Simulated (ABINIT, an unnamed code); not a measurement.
# K2S (Fm-3m): one GW calculation in two programs, part 2 of 2

Aim: repeat a many-body step on K2S (Fm-3m) in a second program.

ABINIT 10.8.3.22 (patched build) and the unnamed code; PBE and many-body steps on it, plane waves. Known limits of the many-body steps: not at the basis limit; coarse k mesh.

So far. Step 3 (Screening, 2×2×2 mesh, 78 bands, screening to 114.3 eV): Local fields lower ε∞ by 18 %. On a Γ-centred mesh this coarse the value itself is usually too large, while a short band sum pulls it down. Step 4 (ABINIT, norm-conserving, Godby-Needs plasmon pole): The gap on the mesh goes from 2.40 eV to 3.75 eV, a correction of +1.36 eV.

**6. ABINIT, norm-conserving, contour deformation**

This step: G0W0 on PBE, plane waves, norm-conserving pseudopotentials.

Contents of run.abi:

```
acell 3*1.0 Angstrom
rprim 
  -0.000000000000 3.695500000000 3.695500000000
  3.695500000000 -0.000000000000 3.695500000000
  3.695500000000 3.695500000000 -0.000000000000
ntypat 2
znucl 19 16
natom 3
typat 1 1 2
xred 
  0.250000000000 0.250000000000 0.250000000000
  0.750000000000 0.750000000000 0.750000000000
  0.000000000000 0.000000000000 0.000000000000
pp_dirpath "pseudos"
pseudos "K.upf, S.upf"
ecut 33
ngkpt 2 2 2
nshiftk 1
shiftk 0 0 0
kptopt 1
chksymbreak 0
istwfk *1
occopt 1
irdwfk 1
optdriver 4
nband 78
gwcalctyp 2
ecutsigx 33
symsigma 1
nkptgw 2
kptgw 
  0.5000000000 0.5000000000 0.0000000000
  0.0000000000 0.0000000000 0.0000000000
bdgw 
  11 14
  10 15
ecuteps 4.2
irdscr 1
indata_prefix "in"
outdata_prefix "out"
tmpdata_prefix "tmp"
```

The run is started by

```
> abinit run.abi > log
```

Numbers of over 12 decimals in the logs are rounded to 6 here.

The log of the run:

```text
.Version 10.8.3.22 of ABINIT. v10.8.2 released Aug 2026.

 Symmetries : space group Fm -3 m (#225); Bravais cF (face-center cubic)
[... echo of the input left out ...]
== DATASET  1 ==================================================================
-   mpi_nproc: 1, omp_nthreads: -1 (-1 if OMP is not activated)

--- !DatasetInfo
iteration_state: {dtset: 1, }
dimensions: {natom: 3, nkpt: 3, mband: 78, nsppol: 1, nspinor: 1, nspden: 1, mpw: 6218, }
cutoff_energies: {ecut:  33.0, pawecutdg:  -1.0, }
electrons: {nelect:   2.40000000E+01, charge:   0.00000000E+00, occopt:   1.00000000E+00, tsmear:   1.00000000E-02, }

 SIGMA: Calculation of the GW corrections

 Based on a program developped by R.W. Godby, V. Olevano, G. Onida, and L. Reining.
 Incorporated in ABINIT by V. Olevano, G.-M. Rignanese, and M. Torrent.
.Using double precision arithmetic ; gwpc =  8

[... cell and pseudopotentials left out ...]
--------------------------------------------------------------------------------

 ==== K-mesh for the wavefunctions ====
 Number of points in the irreducible wedge :     3
[... list of points left out ...]
 Together with 48 symmetry operations and time-reversal symmetry
 yields     8 points in the full Brillouin Zone.

 ==== Q-mesh for screening function ====
 Number of points in the irreducible wedge :     3
[... list of points left out ...]
 Together with 48 symmetry operations and time-reversal symmetry
 yields     8 points in the full Brillouin Zone.

 vcoul_init : cutoff-mode = AUXILIARY_FUNCTION
 q-points for optical limit:   1
     1)      0.000010    0.000020    0.000030
 setmesh: FFT mesh size selected  =    54x   54x   54
          total number of points  =       157464

 Number of electrons calculated from density =   24.0000; Expected =   24.0000
[...]
number of omega for Sigma on real axis              0
 max omega for Sigma on real axis  [eV]           0.00
 zcut for avoiding poles [eV]                     0.10

 EPSILON^-1 parameters (SCR file):
 dimension of the eps^-1 matrix on file            283
 dimension of the eps^-1 matrix used               283
 number of plane-waves for wavefunctions          6183
 number of bands                                    78
 number of q-points in IBZ                           3
 number of frequencies                              24
 number of real frequencies                         16
 number of imag frequencies                          8

 matrix elements of self-energy operator (all in [eV])

 Perturbative Calculation

--- !SelfEnergy_ee
iteration_state: {dtset: 1, }
kpoint     : [   0.500,    0.500,    0.000, ]
spin       : 1
KS_gap     :    3.516
QP_gap     :    4.766
Delta_QP_KS:    1.250
data: !SigmaeeData |
     Band     E0 <VxcDFT>   SigX SigC(E0)      Z dSigC/dE  Sig(E)    E-E0       E
       11   1.680 -12.042 -15.038   2.051   0.716  -0.396 -12.719  -0.676   1.004
       11   0.000   0.000   0.000  -0.000   0.000   0.000  -0.000  -0.000  -0.000
       12   1.680 -12.042 -15.038   2.051   0.716  -0.396 -12.719  -0.676   1.004
[...]
--- !SelfEnergy_ee
iteration_state: {dtset: 1, }
kpoint     : [   0.000,    0.000,    0.000, ]
spin       : 1
KS_gap     :    2.597
QP_gap     :    3.805
Delta_QP_KS:    1.208
data: !SigmaeeData |
     Band     E0 <VxcDFT>   SigX SigC(E0)      Z dSigC/dE  Sig(E)    E-E0       E
[...]
15   7.147  -8.988  -4.067  -2.866   0.775  -0.291  -7.396   1.592   8.739
       15   0.000   0.000   0.000   0.001   0.000   0.000   0.000   0.000   0.000

== END DATASET(S) ==============================================================
================================================================================

 -outvars: echo values of variables after computation  --------
           etotal      0.0000000000E+00
            nband          78
             nkpt           3
          spgroup         225
 [... the other variables as echoed above ...]

 Calculation completed.
```

This step gave:

- G0W0 gap on the points computed: 3.623 eV
- starting gap on the mesh: 2.395 eV
- k of the valence top: 0.5, 0.5, 0
- k of the conduction bottom: 0, 0, 0
- Z at the valence top: 0.716
- Z at the conduction bottom: 0.782
- least direct G0W0 gap on the computed points: 3.805 eV

Against G0W0 in ABINIT (2×2×2 mesh, 78 bands, screening to 114.3 eV, Godby-Needs plasmon pole), the gap moves by −0.129 eV.

**7. The unnamed code, norm-conserving, Godby-Needs plasmon pole**

This step: unnamed code; G0W0 on PBE, plane waves, norm-conserving pseudopotentials.

G0W0 replaces the xc potential by the self-energy, built once from these orbitals. Only a window of levels is corrected, while the sums run over the empty bands that the input names.

Contents of input.yaml:

```yaml
crystal:
  lattice:
    - [0.0, 3.6955, 3.6955]
    - [3.6955, 0.0, 3.6955]
    - [3.6955, 3.6955, 0.0]
  atoms:
    - { symbol: K, position: [0.25, 0.25, 0.25] }
    - { symbol: K, position: [0.75, 0.75, 0.75] }
    - { symbol: S, position: [0.0, 0.0, 0.0] }
kpoints:
  mp_grid: { grid: [2, 2, 2] }
hamiltonian:
  xc: pbe
  pseudopotentials: { kind: nc, accuracy: standard }
scf:
  occupations: { method: fixed }
gw:
  n_empty_bands: 66
  ecut_chi: 114.29
  qp_bands: [v2, c2]
  qp_kpoints: [[0.5, 0.5, 0.0], [0.0, 0.0, 0.0]]
  screening: { model: godby_needs }
  pair_densities: pseudo
  plasmon_pole_fit_frequency: 18.1067
basis:
  ecutwfc: 897.98
```

The run is started by

```
> dft run input.yaml --threads 1 --pin off --max-ram 1382MiB --backend cpu --events-out ev --progress --plain --runs-dir out
```

The log of the run:

```text
Warning: basis.ecutwfc = 897.98 eV is below the records' recommended 1006.821291 eV, and the density's cutoff is lower with it unless basis.ecutrho_ratio is high enough to keep the records' density cutoff: compare with a run at a higher cutoff
Engine: dft, aarch64-unknown-linux-gnu
Pseudopotentials: kind: nc
Pseudopotential: K, nc, valence charge 9, recommended cutoff 1006.821291 eV (normal), K.nc.paw (PseudoDojo's, or run here from an input of PseudoDojo's; its table is named by hamiltonian.pseudopotentials.accuracy)
Pseudopotential: S, nc, valence charge 6, recommended cutoff 770 eV (normal), S.nc.paw (PseudoDojo's, or run here from an input of PseudoDojo's; its table is named by hamiltonian.pseudopotentials.accuracy)
Functional definition: PBE
  parameter kappa = 0.804
  parameter beta = 0.066725
  exchange = pbe_x(kappa = kappa, mu = beta*pi^2/3)
  correlation = pbe_c(beta = beta)
Crystal: 3 atoms, lattice volume = 100.937 Å³
Basis set: ecut = 897.98 eV, 6183 PW (Γ)
Bands: 16, of which v1, the nominal top of the filled ones, is band 12 counted from 1 (11 counted from 0)
Symmetry: 48 space group operations
Space group: Fm-3m (ITA 225), of the structure as read, at distance tolerance 4.7e-5 Å
k-points: 3 of 8
Non-local potential: K, projectors of the file, l = 0: 2, l = 1: 2, l = 2: 2
Non-local potential: S, projectors of the file, l = 0: 2, l = 1: 2, l = 2: 2
Initial density: superposition of atomic densities (chi_scale 0.1, normalization cell, long waves kept (reshape's long-wave potential 0.00 eV rms))
Initial wavefunctions: pseudopotential atomic-orbital guess
Functional: x = pbe(κ = 0.804, μ = 0.219515), c = pbe(β = 0.066725)
SCF iter   1: F=—  HF=-1938.357352 eV  |F-HF|=—  |Δ(HF+E_count)|=         —  Δρ=2.13e-2  dr2=6.77e-1  ethr=3.10e-3  ⟨swp⟩=6.7  Hψ=262  notcnv=0  defer=4
preconditioner: auto → none  [insulator: Δε(μ)=2.298 eV  Ē_g=14.247 eV  n_scr=14 (ndim 8)  ℏωp=16.5 eV  f_vac=0.000  ε∞_Penn≈2.3]
SCF iter   2: F=—  HF=-1938.211200 eV  |F-HF|=—  |Δ(HF+E_count)|=   1.46e-1  Δρ=8.24e-3  dr2=9.72e-2  ethr=2.82e-3  ⟨swp⟩=4.0  Hψ=108  notcnv=0  defer=5
SCF iter   3: F=—  HF=-1938.233476 eV  |F-HF|=—  |Δ(HF+E_count)|=   2.23e-2  Δρ=1.61e-3  dr2=5.98e-3  ethr=4.05e-4  ⟨swp⟩=4.0  Hψ=88  notcnv=0  defer=5
SCF iter   4: F=—  HF=-1938.237746 eV  |F-HF|=—  |Δ(HF+E_count)|=   4.27e-3  Δρ=1.07e-3  dr2=2.04e-3  ethr=2.49e-5  ⟨swp⟩=4.0  Hψ=76  notcnv=0  defer=6
SCF iter   5: F=—  HF=-1938.237285 eV  |F-HF|=—  |Δ(HF+E_count)|=   4.62e-4  Δρ=1.77e-4  dr2=1.89e-5  ethr=8.51e-6  ⟨swp⟩=3.0  Hψ=73  notcnv=0  defer=5
SCF iter   6: F=—  HF=-1938.237350 eV  |F-HF|=—  |Δ(HF+E_count)|=   6.56e-5  Δρ=2.45e-5  dr2=6.31e-7  ethr=7.85e-8  ⟨swp⟩=3.0  Hψ=91  notcnv=0  defer=5
SCF iter   7: F=-1938.237351 eV  HF=-1938.237351 eV  |F-HF|=2.56e-9  |Δ(HF+E_count)|=   4.51e-8  Δρ=4.06e-6  dr2=1.47e-8  ethr=4.17e-10  ⟨swp⟩=11.3  Hψ=353  notcnv=0
SCF 1 converged in 7 iterations: F = -1938.237351 eV  dr2 = 1.47e-8
NSCF: frozen V_eff on 3 k-points
G₀W₀ screening: q 1/3
[... further progress lines ...]
NSCF: frozen V_eff on 1 k-points
NSCF: frozen V_eff on 1 k-points
SCF converged after 7 iterations
Free energy (F): -1938.237351 eV
Harris-Foulkes:  -1938.237351 eV  (|F-HF|=2.56e-9)
Internal energy: -1938.237351 eV  (E = F + TS)
E sigma→0 (E₀):  -1938.237351 eV
Fermi energy:    2.782988 eV
--- Per-component energies (eV) ---
  E_band       = -223.910770
  E_kinetic    = 667.132226
  E_local      = -1675.509153  (includes V_loc(G=0)·N_el)
  E_nonlocal   = 270.341354
  E_hartree    = 460.529118
  E_xc         = -435.701573
  E_vxc        = -406.935135  (∫ρ·V_xc dr)
  E_ewald      = -1225.029321
  E_smearing   = -0.000000  (= −TS)
  E_closure    = -0.000000  (closes the sum)
  Σ components = -1938.237351   (vs F -1938.237351, Δ=0.00e0)
--- Band table (eV) ---
  k-point 0: bands = [... 8 lower, -6.8157, 2.5791, 2.5791, 2.5791, 5.1493, 8.1942, 8.1942, 10.2205]
  k-point 1: bands = [... 8 lower, -6.6155, 2.1555, 2.7128, 2.7128, 7.4997, 7.7810, 8.5550, 8.5550]
  k-point 2: bands = [... 8 lower, -6.5697, 2.0241, 2.7830, 2.7830, 6.2705, 8.0329, 9.3411, 9.3772]
--- G₀W₀: ω_p = 18.1067 eV, 8 q-points, 66 empty bands' worth ---
  eigenvalues of the whole cell's RPA ε∞ on this k-mesh (on a slab, of 1 + 4πα/V) = 3.4609, 3.4609, 3.4609; static W/v taken at q = 0 is 0.288946
  GN-PPA: 150996/621413 pairs with Re ω̃² < 0 across q-mesh
  bands read: the sum over 78 bands ends inside a degenerate multiplet in 1 slot, whose members it reads at an even weight; the widest, k=1: bands 78 to 79 (counted from 1) at 1/2 each
    ik  band        ε_KS         Σx   Σc(E_QP)       V_xc       Z   E_QP_lin       E_QP  E_QP is
     0    11      2.5791   -15.2692     2.5865   -11.6110  0.7743     1.4941     1.5074  root
     0    12      2.5791   -15.2692     2.5865   -11.6110  0.7743     1.4941     1.5074  root
     0    13      5.1493    -2.8237    -3.1207    -6.2894  0.8284     5.4954     5.4943  root
     0    14      8.1942    -4.0788    -3.4773    -9.0059  0.8234     9.6657     9.6440  root
     2    11      2.7830   -15.7128     2.6101   -12.0155  0.7732     1.6833     1.6958  root
     2    12      2.7830   -15.7128     2.6101   -12.0155  0.7732     1.6833     1.6958  root
     2    13      6.2705    -2.5297    -3.0425    -5.9289  0.8305     6.6284     6.6272  root
     2    14      8.0329    -3.8366    -3.4612    -8.4704  0.8229     9.2176     9.2054  root
```

Run time: 6.9 s. Hardware: 1 thread; peak memory 0.33 GiB.

In the SCF lines HF is the Harris–Foulkes energy and dr2 the Hartree energy of the density residual, in eV; the loop may stop once dr2 is under the threshold and the program's other checks hold. Hψ counts applications of the Hamiltonian.

This step gave:

| Item | Value |
| --- | --- |
| G0W0 gap on the points computed | 3.798 eV |
| starting gap on the mesh | 2.366 eV |
| Z at the valence top | 0.7732 |
| Z at the conduction bottom | 0.8284 |
| k of the valence top | 0, -0.5, -0.5 |
| k of the conduction bottom | 0, 0, 0 |
| gap by the linearised equation | 3.812 eV |

Against G0W0 in ABINIT (2×2×2 mesh, 78 bands, screening to 114.3 eV, Godby-Needs plasmon pole), the gap moves by +0.046 eV.

**8. The unnamed code, PAW, contour deformation**

This step: G0W0 on PBE, plane waves, PAW.

input.yaml, the sections that differ from step 7:

```yaml
hamiltonian:
  xc: pbe
gw:
  n_empty_bands: 66
  ecut_chi: 114.29
  qp_bands: [v2, c2]
  qp_kpoints: [[0.5, 0.5, 0.0], [0.0, 0.0, 0.0]]
  screening: { model: contour_deformation }
# crystal, kpoints, scf: as in step 7
# basis: removed
```

The log of the run:

```text
[...]
Crystal: 3 atoms, lattice volume = 100.937 Å³
Basis set: ecut = 420 eV, 1989 PW (Γ)
Bands: 16, of which v1, the nominal top of the filled ones, is band 12 counted from 1 (11 counted from 0)
Symmetry: 48 space group operations
[...]
k-points: 3 of 8
[...]
SCF iter   1: F=—  HF=-3980.774900 eV  |F-HF|=—  |Δ(HF+E_count)|=         —  Δρ=1.87e-3  dr2=9.91e-3  ethr=1.77e-3  ⟨swp⟩=4.7  Hψ=219  notcnv=0  defer=5
[...]
SCF iter   6: F=-3980.771466 eV  HF=-3980.771466 eV  |F-HF|=7.91e-10  |Δ(HF+E_count)|=   1.46e-7  Δρ=1.75e-6  dr2=2.72e-9  ethr=3.56e-10  ⟨swp⟩=3.0  Hψ=204  notcnv=0
SCF 1 converged in 6 iterations: F = -3980.771466 eV  dr2 = 2.72e-9
[...]
NSCF: frozen V_eff on 3 k-points
G₀W₀ screening: q 1/3
[... further progress lines ...]
[...]
SCF converged after 6 iterations
Free energy (F): -3980.771466 eV
[...]
Internal energy: -3980.771466 eV  (E = F + TS)
E sigma→0 (E₀):  -3980.771466 eV
Fermi energy:    2.720062 eV
[...]
--- Band table (eV) ---
  k-point 0: bands = [... 8 lower, -6.8778, 2.5156, 2.5156, 2.5156, 5.0868, 8.1290, 8.1290, 10.1570]
  k-point 1: bands = [... 8 lower, -6.6773, 2.0924, 2.6496, 2.6496, 7.4364, 7.7183, 8.4904, 8.4904]
  k-point 2: bands = [... 8 lower, -6.6314, 1.9607, 2.7201, 2.7201, 6.2064, 7.9684, 9.2761, 9.3151]
--- G₀W₀: contour deformation, 6 samples at zero and on the imaginary axis and 1 off it, 8 q-points, 66 empty bands' worth ---
[...]
0    11      2.5156   -16.6226     2.6645   -13.0958  0.7313     1.6258     1.6532  root
     0    12      2.5156   -16.6226     2.6645   -13.0958  0.7313     1.6258     1.6532  root
     0    13      5.0868    -3.6328    -3.1010    -7.0943  0.7922     5.4508     5.4472  root
     0    14      8.1290    -4.2592    -3.6206    -9.2227  0.7849     9.5471     9.4719  root
     2    11      2.7201   -17.2577     2.6867   -13.7070  0.7319     1.8290     1.8560  root
     2    12      2.7201   -17.2577     2.6867   -13.7070  0.7319     1.8290     1.8560  root
     2    13      6.2064    -2.7976    -3.0302    -6.2255  0.7912     6.6089     6.6041  root
     2    14      7.9684    -4.2569    -3.5536    -8.9124  0.7867     9.1151     9.0704  root
```

Run time: 2.7 s. Hardware: 1 thread; peak memory 0.29 GiB.

This step gave:

```
G0W0 gap on the points computed : 3.591 eV
starting gap on the mesh        : 2.367 eV
Z at the valence top            : 0.7319
Z at the conduction bottom      : 0.7922
k of the valence top            : 0, -0.5, -0.5
k of the conduction bottom      : 0, 0, 0
gap by the linearised equation  : 3.622 eV
```

Against G0W0 in ABINIT (2×2×2 mesh, 78 bands, screening to 114.3 eV, contour deformation), the gap moves by −0.032 eV.

**9. The unnamed code, norm-conserving, contour deformation**

This step: G0W0 on PBE, plane waves, norm-conserving pseudopotentials.

Changes to input.yaml since step 8:

```diff
@@ -13,2 +13,3 @@
   xc: pbe
+  pseudopotentials: { kind: nc, accuracy: standard }
 scf:
@@ -21 +22,4 @@
   screening: { model: contour_deformation }
+  pair_densities: pseudo
+basis:
+  ecutwfc: 897.98
```

The log of the run:

```text
[...]
Crystal: 3 atoms, lattice volume = 100.937 Å³
Basis set: ecut = 897.98 eV, 6183 PW (Γ)
Bands: 16, of which v1, the nominal top of the filled ones, is band 12 counted from 1 (11 counted from 0)
Symmetry: 48 space group operations
[...]
k-points: 3 of 8
[...]
0    13      5.1493    -2.8237    -3.1164    -6.2894  0.7919     5.5020     5.4986  root
     0    14      8.1942    -4.0788    -3.5933    -9.0059  0.7847     9.6018     9.5280  root
     2    11      2.7830   -15.7128     2.7118   -12.0155  0.7307     1.7609     1.7975  root
     2    12      2.7830   -15.7128     2.7118   -12.0155  0.7307     1.7609     1.7975  root
     2    13      6.2705    -2.5297    -3.0257    -5.9289  0.7911     6.6482     6.6440  root
     2    14      8.0329    -3.8366    -3.5415    -8.4704  0.7865     9.1689     9.1251  root
[key lines of the parts left out:]
SCF converged after 7 iterations
Free energy (F): -1938.237351 eV
Fermi energy:    2.782988 eV
```

Elapsed: 6.1 s, on 1 thread; peak memory 0.34 GiB.

This step gave:

- G0W0 gap on the points computed: 3.701 eV
- starting gap on the mesh: 2.366 eV
- k of the valence top: 0, -0.5, -0.5
- k of the conduction bottom: 0, 0, 0
- gap by the linearised equation: 3.741 eV

Against G0W0 in ABINIT (2×2×2 mesh, 78 bands, screening to 114.3 eV, contour deformation), the gap moves by +0.078 eV.

**10. Side by side**

Times are wall times on the hardware named with each run, good to a factor of about two. A run's time includes the screening step that it read.

| run | mesh | bands | screening cutoff (eV) | DFT gap (eV) | gap on the mesh (eV) | direct (eV) | ε∞ used | time |
| --- | --- | --- | --- | --- | --- | --- | --- | --- |
| ABINIT, norm-conserving, Godby-Needs plasmon pole | 2×2×2 | 78 | 114.3 | 2.395 | 3.752 | 3.940 | 3.40 | - |
| ABINIT, norm-conserving, contour deformation | 2×2×2 | 78 | 114.3 | 2.395 | 3.623 | 3.805 | 3.41 | - |
| unnamed code, norm-conserving, Godby-Needs plasmon pole | 2×2×2 | 78 | 114.29 | 2.366 | 3.798 | - | 3.46 | 6.9 s |
| unnamed code, PAW, contour deformation | 2×2×2 | 78 | 114.29 | 2.367 | 3.591 | - | 3.46 | 2.7 s |
| unnamed code, norm-conserving, contour deformation | 2×2×2 | 78 | 114.29 | 2.366 | 3.701 | - | 3.46 | 6.1 s |

**11. Results**

```yaml
abinit_norm_conserving_godby_needs_plasmon_pole: 3.752 eV
abinit_norm_conserving_contour_deformation: 3.623 eV
dft_norm_conserving_godby_needs_plasmon_pole: 3.798 eV
dft_paw_contour_deformation: 3.591 eV
dft_norm_conserving_contour_deformation: 3.701 eV
known_limits: not at the basis limit; coarse k mesh
```

In words: unnamed code, norm-conserving, Godby-Needs plasmon pole lies +0.046 eV from ABINIT, norm-conserving, Godby-Needs plasmon pole; the starts differ by −0.029 eV and the shifts by +0.076 eV. The unnamed code solves the quasiparticle equation for its root while ABINIT linearises it; linearised, the unnamed code gives 3.812 eV, +0.060 eV from ABINIT. The unnamed code, PAW, contour deformation lies −0.032 eV from ABINIT, norm-conserving, contour deformation; the starts differ by −0.029 eV and the shifts by −0.003 eV. The unnamed code solves the quasiparticle equation for its root while ABINIT linearises it; linearised, the unnamed code gives 3.622 eV, −0.001 eV from ABINIT. The unnamed code, norm-conserving, contour deformation lies +0.078 eV from ABINIT, norm-conserving, contour deformation; the starts differ by −0.029 eV and the shifts by +0.107 eV. The unnamed code solves the quasiparticle equation for its root while ABINIT linearises it; linearised, the unnamed code gives 3.741 eV, +0.118 eV from ABINIT. Rows with PAW differ in potentials and in the treatment of core-valence exchange; only pairs with norm-conserving files and the same frequency model test the programs themselves. The unnamed code builds its density on the GW mesh itself and its time holds the whole chain; ABINIT read a density from a denser mesh. Bands and cutoff are finite, so the gap is not at the basis limit. The miss can reach some tenths of an eV and take either sign; the mesh is an error of its own. In the G0W0 runs levels were corrected at 2 k points alone, so a gap called «on the mesh» is the least over those, and an edge elsewhere would be missed. The 2×2×2 mesh is coarse for this cell (its supercell is 10 Å along the shortest edge). The RPA ε∞ on it, from the PBE start, is 3.46; such meshes misread the long-range screening, most where the gap is narrow.

[Paths, hosts, dates, memory and timing lines, banners, echoed tables and standing remarks are left out of the program output.]

[Logs are printed without paths, hosts, clocks, repeated set-up lines and the standing remarks that a program may print on its own settings, such as how far it seeks lower states.]

[Runs of the session that timed out or met a known fault of the program may be left out.]

[Hosts, paths, dates, database ids (printed as entryN), source tags and the programs' standing remarks are cut or masked in the printed files.]

[G0W0 gaps are taken among the corrected bands and points alone; a level outside them can change the order at an edge.]

[Where the unnamed code stands beside ABINIT at settings called matched, ABINIT's density can come from a denser mesh and the files from another edition; pairs whose starting gaps differed by over 0.03 eV were left out, so agreement reads better than it is.]
